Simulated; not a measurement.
# Charge state 0 of V_Mg-V_O in MgO (Fm-3m), part 2 of 2

Wanted: the geometry of V_Mg-V_O at charge 0 in MgO (Fm-3m), and the states that it brings. We take a cell of 54 host atoms with 1 Mg and 1 O taken out.

Plane-wave PAW DFT, r2SCAN; relaxation and single points of a defect supercell.

So far: The structure; Relaxing the atoms, r2SCAN.

### 3. Single point on the relaxed structure

Level of this step: plane-wave PAW DFT, r2SCAN; single point of a neutral defect supercell on the structure relaxed with r2SCAN.

The relaxed structure is kept and the sampling changed to a 2×2×2 shifted mesh. This run also reports how far each state near the gap is spread.

The sampling is now a 2×2×2 shifted mesh.

q0.point/input.yaml reads:

```yaml
crystal:
  checkpoint: "../q0.relax.run"
  host: checkpoint
basis:
  ecutwfc: 500
  xc_grid: 2
hamiltonian:
  xc: r2scan
kpoints:
  mp_grid: { grid: [2, 2, 2], shift: [0.5, 0.5, 0.5] }
scf:
  occupations: { method: fermi_dirac, width: 0.01 }
  max_iter: 80
output:
  forces: true
  eigenvalues: true
  charged_corrections:
    epsilon: 3.23
    static_epsilon: 10.09
    defect_position: [0.583333, 0.583333, 0.416667]
  eigenstates: { localisation: true }
  populations: true
  band_densities: [{ bands: [v1, v1] }, { bands: [c1, c1] }]
  write_density: true
  write_potential: true
  volumetric_format: npy
  elf: true
checkpoint:
  read: "../q0.relax.run"
  write: "../q0.point.run"
  compress: false
  write_wavefunctions: false
  write_every: 100000
```

Run with:

```
$ dft run input.yaml --threads 4 --pin off --max-ram 7536MiB --backend cpu --events-out ev --progress --plain --runs-dir out
```

Numbers of over 12 decimals in the logs are rounded to 6 here.

The program printed:

```text
[...]
crystal.checkpoint: the structure is that of <dir>, a `relax` run, at its step 5: its result, under r2scan at a charge of 0 e; 52 atoms read, 0 with a starting moment; crystal.structure_sha256 for this input is
[...]
Crystal: 52 atoms, lattice volume = 501.666 Å³
Basis set: ecut = 500 eV, 12675 PW (Γ), exchange–correlation on 144×144×144 points (8 copies of the dense FFT grid, shifted against one another)
Bands: 260, of which v1, the nominal top of the filled ones, is band 208 counted from 1 (207 counted from 0)
Symmetry: 1 space group operations
[...]
k-points: 4 of 8 (time reversal used)
[...]
SCF iter   7: F=-64952.500825 eV  HF=-64952.500825 eV  |F-HF|=1.55e-9  |Δ(HF+E_count)|=   5.41e-9  Δρ=1.53e-6  dr2=1.16e-8  dr2_τ=9.17e-10  ethr=2.40e-11  ⟨swp⟩=10.8  Hψ=6326  notcnv=0
SCF 1 converged in 7 iterations: F = -64952.500825 eV  dr2 = 1.16e-8
[...]
SCF converged after 7 iterations
Free energy (F): -64952.500825 eV
[...]
Internal energy: -64952.500825 eV  (E = F + TS)
E sigma→0 (E₀):  -64952.500825 eV
Fermi energy:    9.111942 eV
[...]
--- Forces (eV/Å), atoms counted from 1 ---
  atom   1  Mg     0.00115032     0.00321842    -0.00851737
  atom   2  O     -0.00734595    -0.00675770    -0.00180693
  [... 18 atoms left out ...]
  atom  21  Mg     0.00214845     0.01064651     0.00259753
  [... 9 atoms left out ...]
  atom  31  O      0.01435626     0.03231625     0.02611751
  atom  32  Mg    -0.00080897     0.02869187    -0.00399949
  atom  33  O     -0.03530256    -0.01984485     0.00581619
  atom  34  Mg    -0.02886449     0.00191179     0.00600189
  [... 8 atoms left out ...]
  atom  43  O      0.03146547     0.00895754     0.02606732
  atom  44  Mg     0.02971387    -0.00021126    -0.00034754
  atom  45  O     -0.01662375    -0.03291673     0.00713414
  atom  46  Mg     0.00260389    -0.03215874     0.00131765
  [... 4 atoms left out ...]
  atom  51  Mg    -0.00046532    -0.00148258    -0.00774403
  [... 1 atom left out ...]
  max |Σ_I F_I| component: 2.03e-2 eV/Å
--- Band table (eV) ---
[...]
[... further k-points left out ...]
--- Löwdin populations: 52 sites ---
  site symbol       q [e]
     0     Mg      8.4307
     1      O      7.4169
  [... 18 atoms left out ...]
    20     Mg      8.4353
  [... 9 atoms left out ...]
    30      O      7.4225
    31     Mg      8.4462
    32      O      7.4224
    33     Mg      8.4462
  [... 8 atoms left out ...]
    42      O      7.4225
    43     Mg      8.4462
    44      O      7.4224
    45     Mg      8.4462
  [... 4 atoms left out ...]
    50     Mg      8.4351
  [... 1 atom left out ...]
  spilling = 0.008841 (of n_electrons = 416.000000)
--- Band densities, each state counted as filled ---
  window                                       electrons  max residual (eV)  cut levels
  bands: [v1, v1]                               2.000000             1.4e-9           0
  bands: [c1, c1]                               2.000000             3.5e-4           0
```

Elapsed: 48 s, on 4 threads of Arm Neoverse V2, shared host; peak memory 3.4 GiB.

The column dr2 measures how far the density is from self-consistency, as an energy; F and HF (Harris–Foulkes) agree once it is small.

Under r2SCAN at a 2×2×2 shifted mesh the largest force component on this structure is 0.04 eV/Å.

From eigenstates.tsv, first k-point; energies on the run's zero. The participation number counts the atoms that a state is spread over, of 52; bands count from 0.

| spin | band | energy (eV) | occupation | participation | largest share on | share |
| --- | --- | --- | --- | --- | --- | --- |
| both | 202 | 6.977 | 2.00 | 22.2 | O49 | 0.08 |
| both | 203 | 7.027 | 2.00 | 12.2 | O45 | 0.12 |
| both | 204 | 7.169 | 2.00 | 11.0 | O49 | 0.18 |
| both | 205 | 7.383 | 2.00 | 8.1 | O31 | 0.22 |
| both | 206 | 7.436 | 2.00 | 8.1 | O33 | 0.22 |
| both | 207 | 7.485 | 2.00 | 5.4 | O49 | 0.39 |
| both | 208 | 10.738 | 0.00 | 11.9 | Mg28 | 0.13 |
| both | 209 | 13.851 | 0.00 | 50.1 | Mg28 | 0.03 |
| both | 210 | 15.051 | 0.00 | 30.4 | Mg34 | 0.07 |
| both | 211 | 15.361 | 0.00 | 16.7 | Mg34 | 0.10 |
| both | 212 | 15.675 | 0.00 | 31.2 | Mg28 | 0.08 |

Under r2SCAN at the first k-point of a 2×2×2 shifted mesh, the highest filled state is spread over 5 of 52 atoms, and the lowest empty one, 3.25 eV above it, is spread over 12 of 52 atoms.

Valence electrons by atom (Löwdin), nearest atoms first, with the excess over far atoms of the same element, which can also hold differences between inequivalent host sites (the log counts sites from 0):

| atom | distance from the centre (Å) | electrons | excess |
| --- | --- | --- | --- |
| O33 | 2.45 | 7.422 | -0.001 |
| O31 | 2.45 | 7.422 | -0.001 |
| O45 | 2.46 | 7.422 | -0.001 |
| O43 | 2.46 | 7.422 | -0.001 |
| Mg34 | 2.49 | 8.446 | 0.006 |
| Mg32 | 2.50 | 8.446 | 0.006 |
| Mg46 | 2.50 | 8.446 | 0.006 |
| Mg44 | 2.50 | 8.446 | 0.006 |

Smooth density of the highest filled band in the ac plane at fractional y = 0.583, through the centre.

Values in units of 1e-2 Å⁻³, 13 rows by 16 columns, each cell a mean:
```
0.0 0.0 0.0 0.0 0.0 0.0 0.0 0.0 0.0 0.0 0.0 0.1 0.1 0.0 0.0 0.0
0.0 0.1 0.1 0.0 0.0 0.0 0.1 0.1 0.0 0.0 0.0 0.0 0.3 0.2 0.0 0.0
0.0 0.1 0.2 0.1 0.0 0.0 0.1 0.2 0.1 0.0 0.0 0.1 0.4 0.6 0.1 0.0
0.0 0.0 0.0 0.0 0.0 0.0 0.0 0.0 0.1 0.0 0.0 0.0 0.2 0.4 0.2 0.0
0.0 0.0 0.0 0.0 0.0 0.0 0.0 0.0 0.0 0.0 0.0 0.0 0.0 0.0 0.0 0.0
0.0 0.0 0.0 0.0 0.0 0.0 0.0 0.0 0.0 0.0 0.1 0.4 0.4 0.1 0.0 0.0
0.0 0.1 0.1 0.0 0.0 0.0 0.0 0.0 0.0 0.0 0.1 0.9 3.4 2.6 0.3 0.0
0.0 0.0 0.1 0.1 0.0 0.0 0.0 0.0 0.0 0.0 0.0 0.2 1.6 3.1 1.2 0.1
0.0 0.0 0.0 0.0 0.0 0.0 0.0 0.0 0.0 0.0 0.0 0.1 0.1 0.3 0.3 0.1
0.0 0.0 0.0 0.0 0.0 0.0 0.0 0.0 0.0 0.0 0.1 0.4 0.6 0.2 0.0 0.0
0.0 0.1 0.3 0.1 0.0 0.0 0.1 0.1 0.0 0.0 0.1 0.9 3.2 2.2 0.3 0.0
0.0 0.1 0.6 0.4 0.1 0.0 0.0 0.1 0.1 0.0 0.0 0.2 1.5 2.4 0.7 0.1
0.0 0.0 0.1 0.1 0.1 0.0 0.0 0.0 0.0 0.0 0.0 0.0 0.1 0.2 0.2 0.1
```
Columns run along a (8.9 Å), rows up along c (8.9 Å).

Smooth density of the lowest empty band in the ac plane at fractional y = 0.583, through the centre.

Values in Å⁻³, 13 rows by 16 columns, each cell a mean:
```
0.00 0.00 0.00 0.00 0.00 0.00 0.00 0.00 0.00 0.00 0.00 0.00 0.00 0.00 0.00 0.00
0.00 0.00 0.00 0.00 0.00 0.00 0.00 0.00 0.00 0.00 0.00 0.00 0.00 0.00 0.00 0.00
0.00 0.00 0.00 0.00 0.00 0.00 0.00 0.00 0.00 0.00 0.00 0.00 0.00 0.00 0.00 0.00
0.00 0.00 0.00 0.00 0.00 0.01 0.01 0.00 0.00 0.00 0.00 0.00 0.00 0.00 0.00 0.00
0.00 0.00 0.00 0.00 0.01 0.04 0.05 0.03 0.01 0.00 0.00 0.00 0.00 0.00 0.00 0.00
0.00 0.00 0.00 0.00 0.02 0.07 0.10 0.09 0.05 0.02 0.00 0.00 0.00 0.00 0.00 0.00
0.00 0.00 0.00 0.01 0.01 0.06 0.11 0.12 0.08 0.04 0.01 0.00 0.00 0.00 0.00 0.00
0.00 0.00 0.00 0.00 0.00 0.03 0.08 0.10 0.08 0.04 0.02 0.00 0.00 0.00 0.00 0.00
0.00 0.00 0.00 0.00 0.00 0.00 0.02 0.05 0.05 0.03 0.01 0.00 0.00 0.00 0.00 0.00
0.00 0.00 0.00 0.00 0.00 0.00 0.00 0.01 0.01 0.01 0.01 0.00 0.00 0.00 0.00 0.00
0.00 0.00 0.00 0.00 0.00 0.00 0.00 0.00 0.00 0.00 0.00 0.00 0.00 0.00 0.00 0.00
0.00 0.00 0.00 0.00 0.00 0.00 0.00 0.00 0.00 0.00 0.00 0.00 0.00 0.00 0.00 0.00
0.00 0.00 0.00 0.00 0.00 0.00 0.00 0.00 0.00 0.00 0.00 0.00 0.00 0.00 0.00 0.00
```
Columns run along a (8.9 Å), rows up along c (8.9 Å).

Electrostatic potential energy in the ac plane at fractional y = 0.583, through the centre. With pseudopotentials it is smooth inside the atoms' cores, unlike the true potential.

Ten even steps from '_' (-12 eV) to '@' (15 eV), each cell a mean:
```
++==++**%%%%%%##++----++##%%%%%%**==--++##%%%%%%##
########%%%%%%%%##******##%%%%%%%%##****##%%%%%%%%
%%%%%%%%%%%%%%%%%%%%####%%%%%%%%%%%%%%##%%%%%%%%%%
%%%%##++**%%%%##%%%%##==++%%%%%%%%%%%%++==##%%%%%%
**####::..**##****####::..**########%%++..==####**
--++##++--**##++==++****==**##++==++**##++++##**==
__..++##%%%%##++::::++##%%%%##++..__--**%%%%%%**::
____::**%%%%%%**==::==**%%%%%%**::____==##%%%%##==
==::--**##%%%%##**++++**##%%%%##++::..==##%%%%%%**
##****##%%%%%%%%##******##%%%%%%%%##****##%%%%%%%%
%%%%####%%%%%%%%%%########%%%%@@@@%%%%##%%%%%%%%%%
%%%%##--++%%%%%%########%%%%%%@@@@@@@@##**%%%%%%%%
##%%##::..**##########%%%%%%@@@@@@@@@@%%++**####**
==**####==**##**++++**##%%%%@@@@@@@@@@@@%%%%##**--
__::**%%%%%%##++----++**##%%@@@@@@@@@@@@@@@@%%++..
____==##%%%%##++--..==**##%%%%@@@@@@@@@@@@@@%%**--
--::==**%%%%%%##++--==**##%%%%@@@@@@@@@@@@@@@@%%**
##****##%%%%%%%%##****####%%%%@@@@@@@@@@@@@@@@%%%%
%%%%####%%%%%%%%%%%%####%%%%%%%%@@@@@@@@@@@@@@%%%%
%%%%**--**%%%%%%%%%%##--==##%%%%%%%%@@%%%%@@%%####
**##**..::####****####--..++##****##%%##++####**++
::++##**==####++--==**##++**##++----**##**####++::
__..++##%%%%##==____==##%%%%##++..__::**%%%%##++..
____==##%%%%##++..__..++##%%%%**--____==##%%%%##==
```
Columns run along a (8.9 Å; values clipped at the 3rd and 97th percentile), rows up along c (8.9 Å).

From the caveats of place-levels on the r2SCAN run of this state at a 2×2×2 shifted mesh, each cut to its opening words:

- charge 0: its alignment with the host at atomic sites is doubtful: the cell is too small to show whether the defect's potential has decayed: take a larger one
- charge 0: the far atoms show a dipole or second moment of the defect's charge, for which the correction takes or leaves out 5.335 eV: further moments aren't read, and [...]

### 4. Outcome

```yaml
charge: 0
total_moment: none, the run has no spin polarisation
energy_gained_in_the_first_finished_relaxation_of_this_state_as_set_up: 3.83 eV, from the randomly displaced start
largest_displacement_from_the_ideal_sites: 0.19 Å
atoms_nearest_to_the_centre: O 2.45, O 2.45, O 2.46, O 2.46, Mg 2.49, Mg 2.50, Mg 2.50, Mg 2.50 Å
highest_filled_state_at_the_first_k_point: spread over 5 of 52 atoms
lowest_empty_state_at_the_first_k_point: 3.25 eV above it, spread over 12 of 52 atoms
```

**Reading.** At charge 0 the cell relaxes by 3.83 eV from its start (a figure that depends in part on that start) in its first finished relaxation; after the last one (r2SCAN) atoms stand up to 0.19 Å from the ideal sites; at the first k-point the highest filled state is spread over 5 of 52 atoms and the lowest empty one lies 3.25 eV above it. place-levels (r2SCAN) holds charge 0 at 0 μB (lowest) and 2 μB (2.66 eV over the lowest), and puts (+1/0) at -0.01 eV (with band filling) and (0/−1) at 3.03 eV above the valence top, with a gap of 5.68 eV. The energy fell by 3.826 eV from the randomly displaced start; against the sites as typed, Mg46 ends farthest off, by 0.19 Å, once the mean shift is taken out. What this leaves open: the images are only 8.9 Å apart; r2SCAN makes the gap too small and tends to spread out bound carriers.

[Logs are printed without paths, hosts, clocks, repeated set-up lines and the standing remarks that a program may print on its own settings, such as how far it seeks lower states.]

[Hosts, paths, dates, database ids (printed as entryN), source tags and the programs' standing remarks are cut or masked in the printed files.]

[A defect's name tells the site on which it was built; relaxed atoms can leave that site.]

[For some hosts the program warned that the k-mesh of the response run may be too coarse for force constants and the static dielectric constant; such warnings are not shown here.]
